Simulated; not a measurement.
## Angle-resolved view of bilayer T-TaS2

Aim: the bands that angle-resolved photoemission would see on bilayer T-TaS2, and the vacuum level. The plain 1×1 cell leaves out the charge-density wave that the real sheet forms. Spin–orbit coupling is left out of the bands unless a step names it.

Program: an electronic-structure code. Level of theory: DFT, PBEsol, plane-wave PAW, default files, scalar-relativistic. Results are calculated unless marked as measured.

Report form: the programs' logs are mostly left out.

### Step 1. The starting structure

The cell holds 6 atoms: 4 S and 2 Ta. Cell: a = 3.320 Å, b = 3.320 Å, c = 24.145 Å, α = 90.0°, β = 90.0°, γ = 120.0°. It derives from TaS2. How the cell was made: sheets cut from a layered crystal; 2 sheets. Regions: L1, 1 atom (1 S); L2, 1 atom (1 Ta); L3, 1 atom (1 S); rest, 3 atoms (2 S and 1 Ta). Vacuum lies along c.

### Step 2. Relaxing the atoms

Levels and vacuum steps follow bond lengths, so the atoms are relaxed first. A dispersion term is on, which sets the spacing of the sheets.

input.yaml

```yaml
crystal:
  lattice:
    - [3.32, 0.0, 0.0]
    - [-1.66, 2.875204341, 0.0]
    - [0.0, 0.0, 24.1450000001]
  atoms:
    - { symbol: S, position: [0.0, 0.0, 0.689376683] }
    - { symbol: Ta, position: [0.333333333, 0.666666667, 0.626251122] }
    - { symbol: S, position: [0.666666667, 0.333333333, 0.563125561] }
    - { symbol: S, position: [0.333333333, 0.666666667, 0.436874439] }
    - { symbol: Ta, position: [0.666666667, 0.333333333, 0.373748878] }
    - { symbol: S, position: [0.0, 0.0, 0.310623317] }
kpoints:
  mp_grid: { grid: [6, 6, 1] }
scf:
  occupations: { method: fermi_dirac, width: 0.02 }
  n_extra_bands: 8
hamiltonian:
  xc: pbesol
  pseudopotentials: { kind: paw }
  dispersion: d3bj
output:
  forces: true
  write_potential: true
  volumetric_format: []
relax:
  f_tol: 0.03
  max_steps: 45
```

The run is started by

```bash
> dft run input.yaml --threads 2 --pin off --max-ram 4096MiB --backend cpu --events-out ev --progress --plain --runs-dir out
```

It took 7 s on 2 threads of Arm Neoverse V1, shared host; peak memory 0.48 GiB; 13 s of CPU time.

Relaxation path:

| step | energy less that of the first step (eV) | largest force component (eV/Å) |
| --- | --- | --- |
| 1 | 0.0000 | 0.1901 |
| 2 | -0.0433 | 0.1752 |
| 3 | -0.0460 | 0.0332 |
| 4 | -0.0461 | 0.0062 |

Forces are held to the 12 operations that the run works with; a distortion that breaks them can't arise in this run.

The atoms that moved most (Å):

| atom | dx | dy | dz | length |
| --- | --- | --- | --- | --- |
| S4 | 0.000 | 0.000 | 0.192 | 0.192 |
| S3 | 0.000 | 0.000 | -0.192 | 0.192 |
| Ta2 | 0.000 | 0.000 | -0.192 | 0.192 |
| Ta5 | 0.000 | 0.000 | 0.192 | 0.192 |
| S6 | 0.000 | 0.000 | 0.180 | 0.180 |
| S1 | 0.000 | 0.000 | -0.180 | 0.180 |

The relaxed structure:

```xyz
6
Lattice="3.3200 0.0000 0.0000 -1.6600 2.8752 0.0000 0.0000 0.0000 24.1450" Properties=species:S:1:pos:R:3
S     0.0000    0.0000   16.4651
Ta    0.0000    1.9168   14.9290
S     1.6600    0.9584   13.4042
S     0.0000    1.9168   10.7408
Ta    1.6600    0.9584    9.2160
S     0.0000    0.0000    7.6799
```

This step gave:

```
free energy               : -23160.8126 eV
energy at zero smearing   : -23160.8062 eV
smearing term TS          : 0.01278 eV
Fermi energy              : 2.638 eV
symmetry operations       : 12
work function, upper face : 5.119 eV
work function, lower face : 5.119 eV
```

The relaxation ends 7.7 meV an atom lower, with a largest force component of 0.0062 eV/Å.

### Step 3. Bands by layer

This is the main run. States are solved along the surface zone's path and weighed by where they lie along the normal, since photoemission sees the top layers.

input.yaml

```yaml
crystal:
  lattice:
    - [3.3200000003, 0.0, 0.0]
    - [-1.6600000001, 2.8752043408, 0.0]
    - [0.0, 0.0, 24.1450000001]
  atoms:
    - { symbol: S, position: [0.0, 0.0, 0.6819263767] }
    - { symbol: Ta, position: [0.3333333333, 0.6666666667, 0.6183079244] }
    - { symbol: S, position: [0.6666666667, 0.3333333333, 0.5551559298] }
    - { symbol: S, position: [0.3333333333, 0.6666666667, 0.4448440702] }
    - { symbol: Ta, position: [0.6666666667, 0.3333333333, 0.3816920756] }
    - { symbol: S, position: [0.0, 0.0, 0.3180736233] }
kpoints:
  mp_grid: { grid: [12, 12, 1] }
scf:
  occupations: { method: fermi_dirac, width: 0.02 }
  n_extra_bands: 8
hamiltonian:
  xc: pbesol
  pseudopotentials: { kind: paw }
output:
  forces: true
  write_potential: true
  volumetric_format: []
  efg: { contact_densities: true }
  dos:
    projected: true
    de: 0.05
    e_range: [-30, 12]
    method: { smearing: { sigma: 0.12, scheme: gaussian } }
  eigenstates:
    kpoints:
      - [0.33333333, 0.33333333, 0.0]
      - [0.31666667, 0.31666667, 0.0]
      - [0.3, 0.3, 0.0]
      - [0.28333333, 0.28333333, 0.0]
      - [0.26666667, 0.26666667, 0.0]
      - [0.25, 0.25, 0.0]
      # [... 40 more points ...]
      - [0.36666667, 0.26666667, 0.0]
      - [0.35, 0.3, 0.0]
    e_range: [-8.0, 6.0]
    unfold:
      supercell_matrix: [[1, 0, 0], [0, 1, 0], [0, 0, 1]]
      layers:
        axis: 3
        edges: [0.144958, 0.405312, 0.452656, 0.547344, 0.594688, 0.855042]
```

Elapsed: 14 s, on 2 threads; peak memory 0.56 GiB.

This step gave:

```yaml
free_energy: -23159.0337 eV
energy_at_zero_smearing: -23159.0318 eV
smearing_term_ts: 0.003732 eV
fermi_energy: 2.608 eV
zero_of_energy: Fermi level
share_of_occupied_states_in_no_projected_shell: 0.0116 of the occupied states in the window
dos_at_the_fermi_level: 2.666 states/eV/cell
work_function_upper_face: 5.152 eV
work_function_lower_face: 5.152 eV
```

A(k,E), total over k along the path and E. Zero: Fermi level.

Ten even steps from '_' (0.0 eV⁻¹) to '@' (7.3 eV⁻¹), each cell a mean:
```
__..::::::::::::::--..______..--::::..______::----....::____
____--====++::__________________________..==========--______
..--..____..::::____________________..==**++::..::--++**::__
**::__________::::..____________::==**==..____________::**##
****==::::::....::--::______::==**==..__________________::**
__..==**++------==++++--::--++==..____________________..::__
________..==========**@@@@@@++::..__________________::::____
______________________..--....::--::..____________::::______
______________________**##**..____..::--::::....::..________
________________..::++--__::++==..____..::::----..__________
__________..--====++++::::::====++**==----------..__________
______..::--....--==..______..==::--==++--......--::..______
::::::::::..::====......__..::::::____..--========++--::::::
======----++**==::......::......==--::........__..::++++====
++++==****--..::==--++##%%##++----++--==++****++++++++++++++
::::==++--::----::----..__..----::::==::::::::--------==::::
::==--::::++++--::..__________..::----==--::::----------==::
@@++====++++--::::..__________..::::----::::::::::::----++@@
--======--..::::......::::::....__..::--::____________..----
________________..::..______......______..--..__..::--::____
______________________........____________..::----::..______
____________________________________________________________
```
Columns: k along the path (Å⁻¹) from 0 to 2.99; rows upwards: E (eV) from -7.7 to 3.61.

A(k,E), top over k along the path and E. Zero: Fermi level.

Values in eV⁻¹, 12 rows by 16 columns, each cell a mean:
```
0.16 0.90 1.09 0.64 0.43 0.29 0.07 0.17 0.46 0.32 0.13 0.62 1.09 0.93 0.48 0.12
0.80 0.33 0.18 0.60 0.41 0.07 0.04 0.05 0.13 0.63 1.32 1.03 0.60 0.79 1.34 0.98
1.41 1.16 0.56 0.45 0.75 0.64 0.25 0.44 1.16 0.84 0.18 0.05 0.04 0.05 0.16 1.17
0.07 0.27 0.86 0.98 0.96 1.35 1.79 1.56 0.62 0.14 0.05 0.03 0.03 0.13 0.55 0.14
0.03 0.03 0.05 0.07 0.10 0.29 1.06 0.68 0.31 0.61 0.55 0.36 0.33 0.51 0.09 0.03
0.03 0.04 0.10 0.38 0.66 1.08 0.42 0.81 0.95 0.76 0.58 0.75 0.75 0.12 0.04 0.03
0.22 0.33 0.51 0.50 0.87 0.50 0.17 0.31 0.65 0.48 0.73 0.66 0.69 0.87 0.34 0.22
1.28 1.20 1.09 0.94 0.73 0.69 1.22 0.87 0.77 0.84 0.65 0.78 0.58 0.73 1.13 1.25
0.55 0.86 0.79 0.84 0.61 0.67 0.35 0.57 0.61 0.73 0.84 0.71 0.90 0.87 0.97 0.60
1.33 0.83 1.04 0.93 0.66 0.32 0.15 0.22 0.49 0.72 0.68 0.48 0.44 0.51 0.61 1.27
0.20 0.36 0.13 0.13 0.27 0.35 0.39 0.38 0.30 0.24 0.34 0.47 0.22 0.33 0.49 0.23
0.02 0.02 0.02 0.02 0.02 0.07 0.18 0.12 0.03 0.02 0.02 0.12 0.36 0.25 0.05 0.02
```
Columns: k along the path (Å⁻¹) from 0 to 2.99; rows upwards: E (eV) from -7.7 to 3.61.

A(k,E), middle over k along the path and E. Zero: Fermi level.

Values in eV⁻¹, 12 rows by 16 columns, each cell a mean:
```
0.07 0.19 0.22 0.22 0.19 0.13 0.03 0.08 0.20 0.12 0.03 0.07 0.06 0.10 0.17 0.05
0.13 0.04 0.03 0.10 0.10 0.02 0.01 0.02 0.04 0.14 0.21 0.09 0.01 0.05 0.17 0.17
0.32 0.31 0.16 0.13 0.19 0.22 0.15 0.20 0.30 0.19 0.04 0.01 0.01 0.01 0.04 0.26
0.02 0.08 0.24 0.26 0.25 0.29 0.29 0.28 0.15 0.04 0.01 0.01 0.01 0.04 0.18 0.04
0.01 0.01 0.02 0.03 0.03 0.10 0.47 0.26 0.08 0.16 0.17 0.14 0.13 0.19 0.03 0.01
0.02 0.02 0.06 0.27 0.36 0.47 0.23 0.39 0.42 0.36 0.21 0.28 0.30 0.06 0.02 0.02
0.20 0.24 0.35 0.25 0.34 0.26 0.09 0.16 0.32 0.29 0.51 0.46 0.49 0.49 0.25 0.20
0.54 0.52 0.39 0.34 0.22 0.14 0.30 0.19 0.19 0.25 0.22 0.33 0.24 0.43 0.59 0.52
0.46 0.56 0.42 0.30 0.20 0.16 0.07 0.12 0.17 0.25 0.25 0.24 0.31 0.29 0.49 0.48
0.56 0.29 0.48 0.40 0.17 0.10 0.05 0.07 0.14 0.24 0.39 0.36 0.39 0.38 0.30 0.54
0.14 0.24 0.10 0.16 0.29 0.27 0.21 0.24 0.28 0.28 0.22 0.19 0.08 0.12 0.23 0.15
0.01 0.01 0.01 0.01 0.02 0.06 0.16 0.11 0.03 0.01 0.01 0.06 0.16 0.12 0.03 0.01
```
Columns: k along the path (Å⁻¹) from 0 to 2.99; rows upwards: E (eV) from -7.7 to 3.61.

Peaks of A(k,E) at the labelled points: for each region the eleven nearest the zero at most, each over 6 % of that point's highest, and the highest may be left out; weight and spread sum the levels within three half widths or 0.3 eV, so near peaks share levels. Peaks of the spectral function, the first 40 of 74 rows:

| point | weight on | E (eV) | A (1/eV) | weight near the peak | rms spread of levels (eV) |
| --- | --- | --- | --- | --- | --- |
| K | total | -5.62 | 10.16 | 3 | 0.015 |
| K | total | -5.3 | 8.867 | 3 | 0.05 |
| K | total | -4.06 | 6.79 | 2 | 0 |
| K | total | -3.58 | 6.902 | 2 | 0.007 |
| K | total | -3.06 | 6.693 | 2 | 0 |
| K | total | 1.5 | 8.924 | 5 | 0.137 |
| K | total | 1.72 | 8.394 | 5 | 0.157 |
| K | top | -5.62 | 2.036 | 0.541 | 0.011 |
| K | top | -5.32 | 3.435 | 1.537 | 0.145 |
| K | top | -4.06 | 1.817 | 0.518 | 0 |
| K | top | -3.58 | 3.171 | 0.958 | 0.007 |
| K | top | -3.06 | 1.424 | 0.404 | 0 |
| K | top | 1.5 | 3.405 | 1.894 | 0.135 |
| K | top | 1.72 | 3.258 | 1.94 | 0.156 |
| K | middle | -5.62 | 1.782 | 0.564 | 0.015 |
| K | middle | -5.22 | 0.599 | 0.153 | 0.011 |
| K | middle | -4.06 | 2.043 | 0.634 | 0 |
| K | middle | -3.06 | 1.643 | 0.509 | 0 |
| K | middle | 1.38 | 0.759 | 0.254 | 0.047 |
| K | middle | 1.72 | 0.569 | 0.269 | 0.143 |
| Γ | total | -6.86 | 3.236 | 1 | 0 |
| Γ | total | -5.96 | 3.255 | 1 | 0 |
| Γ | total | -3.82 | 12.36 | 4 | 0.019 |
| Γ | total | -3.22 | 3.593 | 1 | 0 |
| Γ | total | -1.88 | 3.332 | 1 | 0 |
| Γ | total | -0.66 | 9.116 | 4 | 0.068 |
| Γ | total | -0.58 | 9.152 | 4 | 0.068 |
| Γ | total | 0.18 | 14.64 | 5 | 0.037 |
| Γ | total | 0.82 | 3.652 | 1 | 0 |
| Γ | top | -6.86 | 0.949 | 0.292 | 0 |
| Γ | top | -5.96 | 1.247 | 0.385 | 0 |
| Γ | top | -3.82 | 4.165 | 1.349 | 0.019 |
| Γ | top | -3.22 | 1.107 | 0.305 | 0 |
| Γ | top | -1.88 | 1.026 | 0.308 | 0 |
| Γ | top | -0.66 | 2.407 | 1.052 | 0.068 |
| Γ | top | -0.58 | 2.452 | 1.052 | 0.068 |
| Γ | top | 0.18 | 5.451 | 1.862 | 0.036 |
| Γ | top | 0.82 | 0.972 | 0.253 | 0 |
| Γ | middle | -6.86 | 0.867 | 0.271 | 0 |
| Γ | middle | -5.96 | 0.442 | 0.135 | 0 |

The DOS has structure finer than the step of the table below, so its rows give means over 1 eV, whole bins alone (the curve runs from -16.8 to 3.42 eV). Peaks (eV: height): total -13.1: 8.25, -5.2: 6.08, -3.9: 8.78, -2.6: 6.47; S 3p -5.2: 4.18, -4.7: 3.81, -3.9: 5.47, -2.6: 5.28; Ta 5d -3.8: 3.10, 0.2: 2.72, 2.5: 3.70, 3.0: 4.11; S 3s -13.1: 6.59; Ta 6p* -5.2: 0.150, -3.7: 0.142, -2.6: 0.159, 1.6: 0.143.

* holds the states left over by the projection beside any projected weight of its own. The DOS by E, zero at the Fermi level; means over each step; values in states/eV/cell:

| E (eV) | total | S 3p | Ta 5d | S 3s | Ta 6p* | Ta 6s |
| --- | --- | --- | --- | --- | --- | --- |
| -16 | 0 | 0 | 0 | 0 | 0 | 0 |
| -15 | 0.348 | 0.00824 | 8.1e-4 | 0.203 | 0.00107 | 0.134 |
| -14 | 1.46 | 0.0546 | 0.0647 | 0.999 | 0.0123 | 0.331 |
| -13 | 5.99 | 0.117 | 0.798 | 4.83 | 0.0555 | 0.179 |
| -12 | 0.195 | 0.00387 | 0.00799 | 0.178 | 0.00271 | 0.00137 |
| -11 | 0 | 0 | 0 | 0 | 0 | 0 |
| -10 | 0 | 0 | 0 | 0 | 0 | 0 |
| -9 | 0 | 0 | 0 | 0 | 0 | 0 |
| -8 | 0 | 0 | 0 | 0 | 0 | 0 |
| -7 | 0.790 | 0.462 | 0.209 | 0.0225 | 0.00836 | 0.0884 |
| -6 | 3.08 | 1.92 | 0.756 | 0.128 | 0.0411 | 0.234 |
| -5 | 5.17 | 3.50 | 1.27 | 0.166 | 0.116 | 0.126 |
| -4 | 6.40 | 3.98 | 2.05 | 0.201 | 0.110 | 0.0609 |
| -3 | 4.56 | 3.46 | 0.780 | 0.168 | 0.116 | 0.0404 |
| -2 | 3.59 | 2.97 | 0.465 | 0.0615 | 0.0828 | 0.0132 |
| -1 | 1.30 | 0.595 | 0.637 | 0.0231 | 0.0347 | 0.0106 |
| 0 | 2.58 | 0.742 | 1.71 | 0.0277 | 0.0811 | 0.0147 |
| 1 | 2.68 | 0.905 | 1.66 | 0.0109 | 0.0888 | 0.0199 |
| 2 | 3.19 | 0.700 | 2.32 | 0.0147 | 0.104 | 0.0492 |

Sums over each group's atoms; a table of it gives point samples, which can step over narrow peaks. DOS of the group against E, zero at the Fermi level; 7 of 10 lines; values in states/eV:

| E (eV) | other layers: S 3p | layer 1: S 3p | layer 3: S 3p | layer 2: Ta 5d | other layers: Ta 5d | other layers: S 3s | layer 1: S 3s |
| --- | --- | --- | --- | --- | --- | --- | --- |
| -16 | 0 | 0 | 0 | 0 | 0 | 0 | 0 |
| -15 | 0.00170 | 0.00118 | 5.2e-4 | 9.4e-5 | 9.4e-5 | 0.0705 | 0.0226 |
| -14 | 0.0268 | 0.0107 | 0.0161 | 0.0160 | 0.0160 | 0.430 | 0.167 |
| -13 | 0.0675 | 0.0314 | 0.0360 | 0.548 | 0.548 | 2.95 | 1.48 |
| -12 | 0 | 0 | 1.3e-6 | 0 | 0 | 8.0e-5 | 4.1e-5 |
| -11 | 0 | 0 | 0 | 0 | 0 | 0 | 0 |
| -10 | 0 | 0 | 0 | 0 | 0 | 0 | 0 |
| -9 | 0 | 0 | 0 | 0 | 0 | 0 | 0 |
| -8 | 0 | 0 | 0 | 0 | 0 | 0 | 0 |
| -7 | 0.180 | 0.0685 | 0.112 | 0.0818 | 0.0818 | 0.00638 | 0.00426 |
| -6 | 1.09 | 0.367 | 0.725 | 0.439 | 0.439 | 0.0670 | 0.0346 |
| -5 | 1.57 | 0.926 | 0.644 | 0.484 | 0.484 | 0.0544 | 0.0313 |
| -4 | 2.45 | 1.40 | 1.05 | 1.20 | 1.20 | 0.131 | 0.0876 |
| -3 | 1.40 | 0.615 | 0.788 | 0.270 | 0.270 | 0.0743 | 0.0240 |
| -2 | 1.49 | 0.748 | 0.741 | 0.175 | 0.175 | 0.0197 | 0.00835 |
| -1 | 0.235 | 0.120 | 0.115 | 0.275 | 0.275 | 0.0103 | 0.00535 |
| 0 | 0.375 | 0.192 | 0.183 | 0.918 | 0.918 | 0.0150 | 0.00700 |
| 1 | 0.519 | 0.261 | 0.258 | 0.913 | 0.913 | 0.00732 | 0.00167 |
| 2 | 0.342 | 0.187 | 0.155 | 0.992 | 0.992 | 0.00714 | 0.00370 |
| 3 | 0.225 | 0.124 | 0.101 | 1.65 | 1.65 | 0.0103 | 0.00527 |

This run's widths, added to any smearing of the DOS itself: Gaussian 0.6 eV, Lorentzian 0.05 eV plus 0.05 an eV of depth. Intensity against binding energy, zero at the Fermi level; values in % of the maximum within 13 eV:

| binding energy (eV) | 100 eV | 900 eV | 1486.7 eV | 9251.7 eV |
| --- | --- | --- | --- | --- |
| -1.0 | 0.903 | 0.934 | 0.907 | 0.633 |
| -0.5 | 2.27 | 3.02 | 3.24 | 2.34 |
| 0.0 | 14.3 | 22.4 | 25.2 | 18.5 |
| 0.5 | 23.2 | 33.6 | 37.1 | 26.7 |
| 1.0 | 19.9 | 23.8 | 24.9 | 17.1 |
| 1.5 | 34.4 | 27.5 | 24.0 | 13.3 |
| 2.0 | 60.6 | 42.9 | 34.5 | 16.9 |
| 2.5 | 77.9 | 56.7 | 46.5 | 24.3 |
| 3.0 | 72.8 | 58.4 | 50.6 | 29.2 |
| 3.5 | 89.2 | 84.1 | 79.6 | 50.4 |
| 4.0 | 95.3 | 91.9 | 88.2 | 56.8 |
| 4.5 | 72.9 | 67.9 | 64.0 | 41.1 |
| 5.0 | 72.4 | 64.0 | 58.9 | 37.6 |
| 5.5 | 63.0 | 57.3 | 52.8 | 35.3 |
| 6.0 | 43.4 | 41.6 | 39.1 | 28.0 |
| 6.5 | 28.0 | 27.6 | 26.1 | 19.6 |
| 7.0 | 13.2 | 13.2 | 12.6 | 9.66 |
| 7.5 | 4.71 | 4.83 | 4.61 | 3.59 |
| 8.0 | 2.55 | 2.76 | 2.64 | 2.14 |
| 8.5 | 1.96 | 2.27 | 2.19 | 1.87 |
| 9.0 | 1.78 | 2.21 | 2.15 | 1.93 |
| 9.5 | 1.83 | 2.41 | 2.37 | 2.21 |
| 10.0 | 2.09 | 2.91 | 2.87 | 2.76 |
| 10.5 | 2.67 | 3.88 | 3.84 | 3.76 |
| 11.0 | 3.89 | 5.82 | 5.78 | 5.74 |
| 11.5 | 6.86 | 10.5 | 10.4 | 10.4 |
| 12.0 | 16.4 | 25.2 | 25.1 | 25.1 |
| 12.5 | 42.3 | 65.5 | 65.2 | 65.2 |
| 13.0 | 64.1 | 101 | 101 | 101 |
| 13.5 | 49.6 | 78.8 | 78.9 | 80.7 |
| 14.0 | 26.4 | 41.9 | 41.8 | 45.2 |
| 14.5 | 14.5 | 23.1 | 23.0 | 26.3 |
| 15.0 | 7.76 | 12.3 | 12.3 | 14.2 |
| 15.5 | 3.97 | 6.24 | 6.22 | 7.01 |
| 16.0 | 2.36 | 3.67 | 3.66 | 3.99 |
| 16.5 | 1.61 | 2.49 | 2.48 | 2.65 |

Maxima picked by a test of local sharpness, so broad peaks and shoulders can be missing; peaks within 0.45 eV of a curve's cut are left out. Valence peaks, by row:

| photon energy (eV) | binding energy (eV) | height (% of the maximum within 13 eV) | main shell | its share (%) |
| --- | --- | --- | --- | --- |
| 100 | 13.05 | 64.49 | S 3s | 90.21 |
| 100 | 5.05 | 72.46 | S 3p | 81.86 |
| 100 | 3.8 | 100 | S 3p | 77.88 |
| 100 | 2.6 | 78.56 | S 3p | 88.98 |
| 100 | 0.45 | 23.33 | S 3p | 56.91 |
| 900 | 13.05 | 101.6 | S 3s | 86.1 |
| 900 | 3.8 | 96.96 | Ta 5d | 51.21 |
| 900 | 2.65 | 57.69 | S 3p | 63.16 |
| 900 | 0.4 | 34.38 | Ta 5d | 76.85 |
| 1487 | 13.05 | 101.7 | S 3s | 83.26 |
| 1487 | 3.8 | 93.18 | Ta 5d | 66.19 |
| 1487 | 0.4 | 38.15 | Ta 5d | 86.03 |
| 9252 | 13.05 | 101.9 | S 3s | 84.35 |
| 9252 | 3.8 | 59.8 | Ta 5d | 79.41 |
| 9252 | 0.35 | 27.64 | Ta 5d | 91.68 |

From the Fermi level. The planar mean, electrostatic potential by z:

z (Å), planar mean, electrostatic potential (eV) and a bar from the least value:
```
        0        5.2 ##############################
        1        5.2 ##############################
        2        5.2 ##############################
        3        5.2 ##############################
        4        5.2 ##############################
        5        5.1 ##############################
        6        4.9 ##############################
        7       -0.4 ######################
        8       -7.7 ############
        9      -15.4 ##
       10       -7.7 ############
       11       -6.2 ##############
       12        3.7 ############################
       13       -4.8 ################
       14       -7.4 #############
       15      -16.6 
       16       -7.4 #############
       17       -2.8 ###################
       18        4.8 ##############################
       19        5.1 ##############################
       20        5.2 ##############################
       21        5.2 ##############################
       22        5.2 ##############################
       23        5.2 ##############################
```

(Part 1 of 2 ends here.)

[Logs are printed without paths, hosts, clocks, repeated set-up lines and the standing remarks that a program may print on its own settings, such as how far it seeks lower states.]

[Hosts, paths, dates, database ids (printed as entryN), source tags and the programs' standing remarks are cut or masked in the printed files.]

[Maps of the electrostatic potential energy from the program leave out the sawtooth potential of an applied field or a dipole correction, so their vacuum need not be flat; work functions include it.]
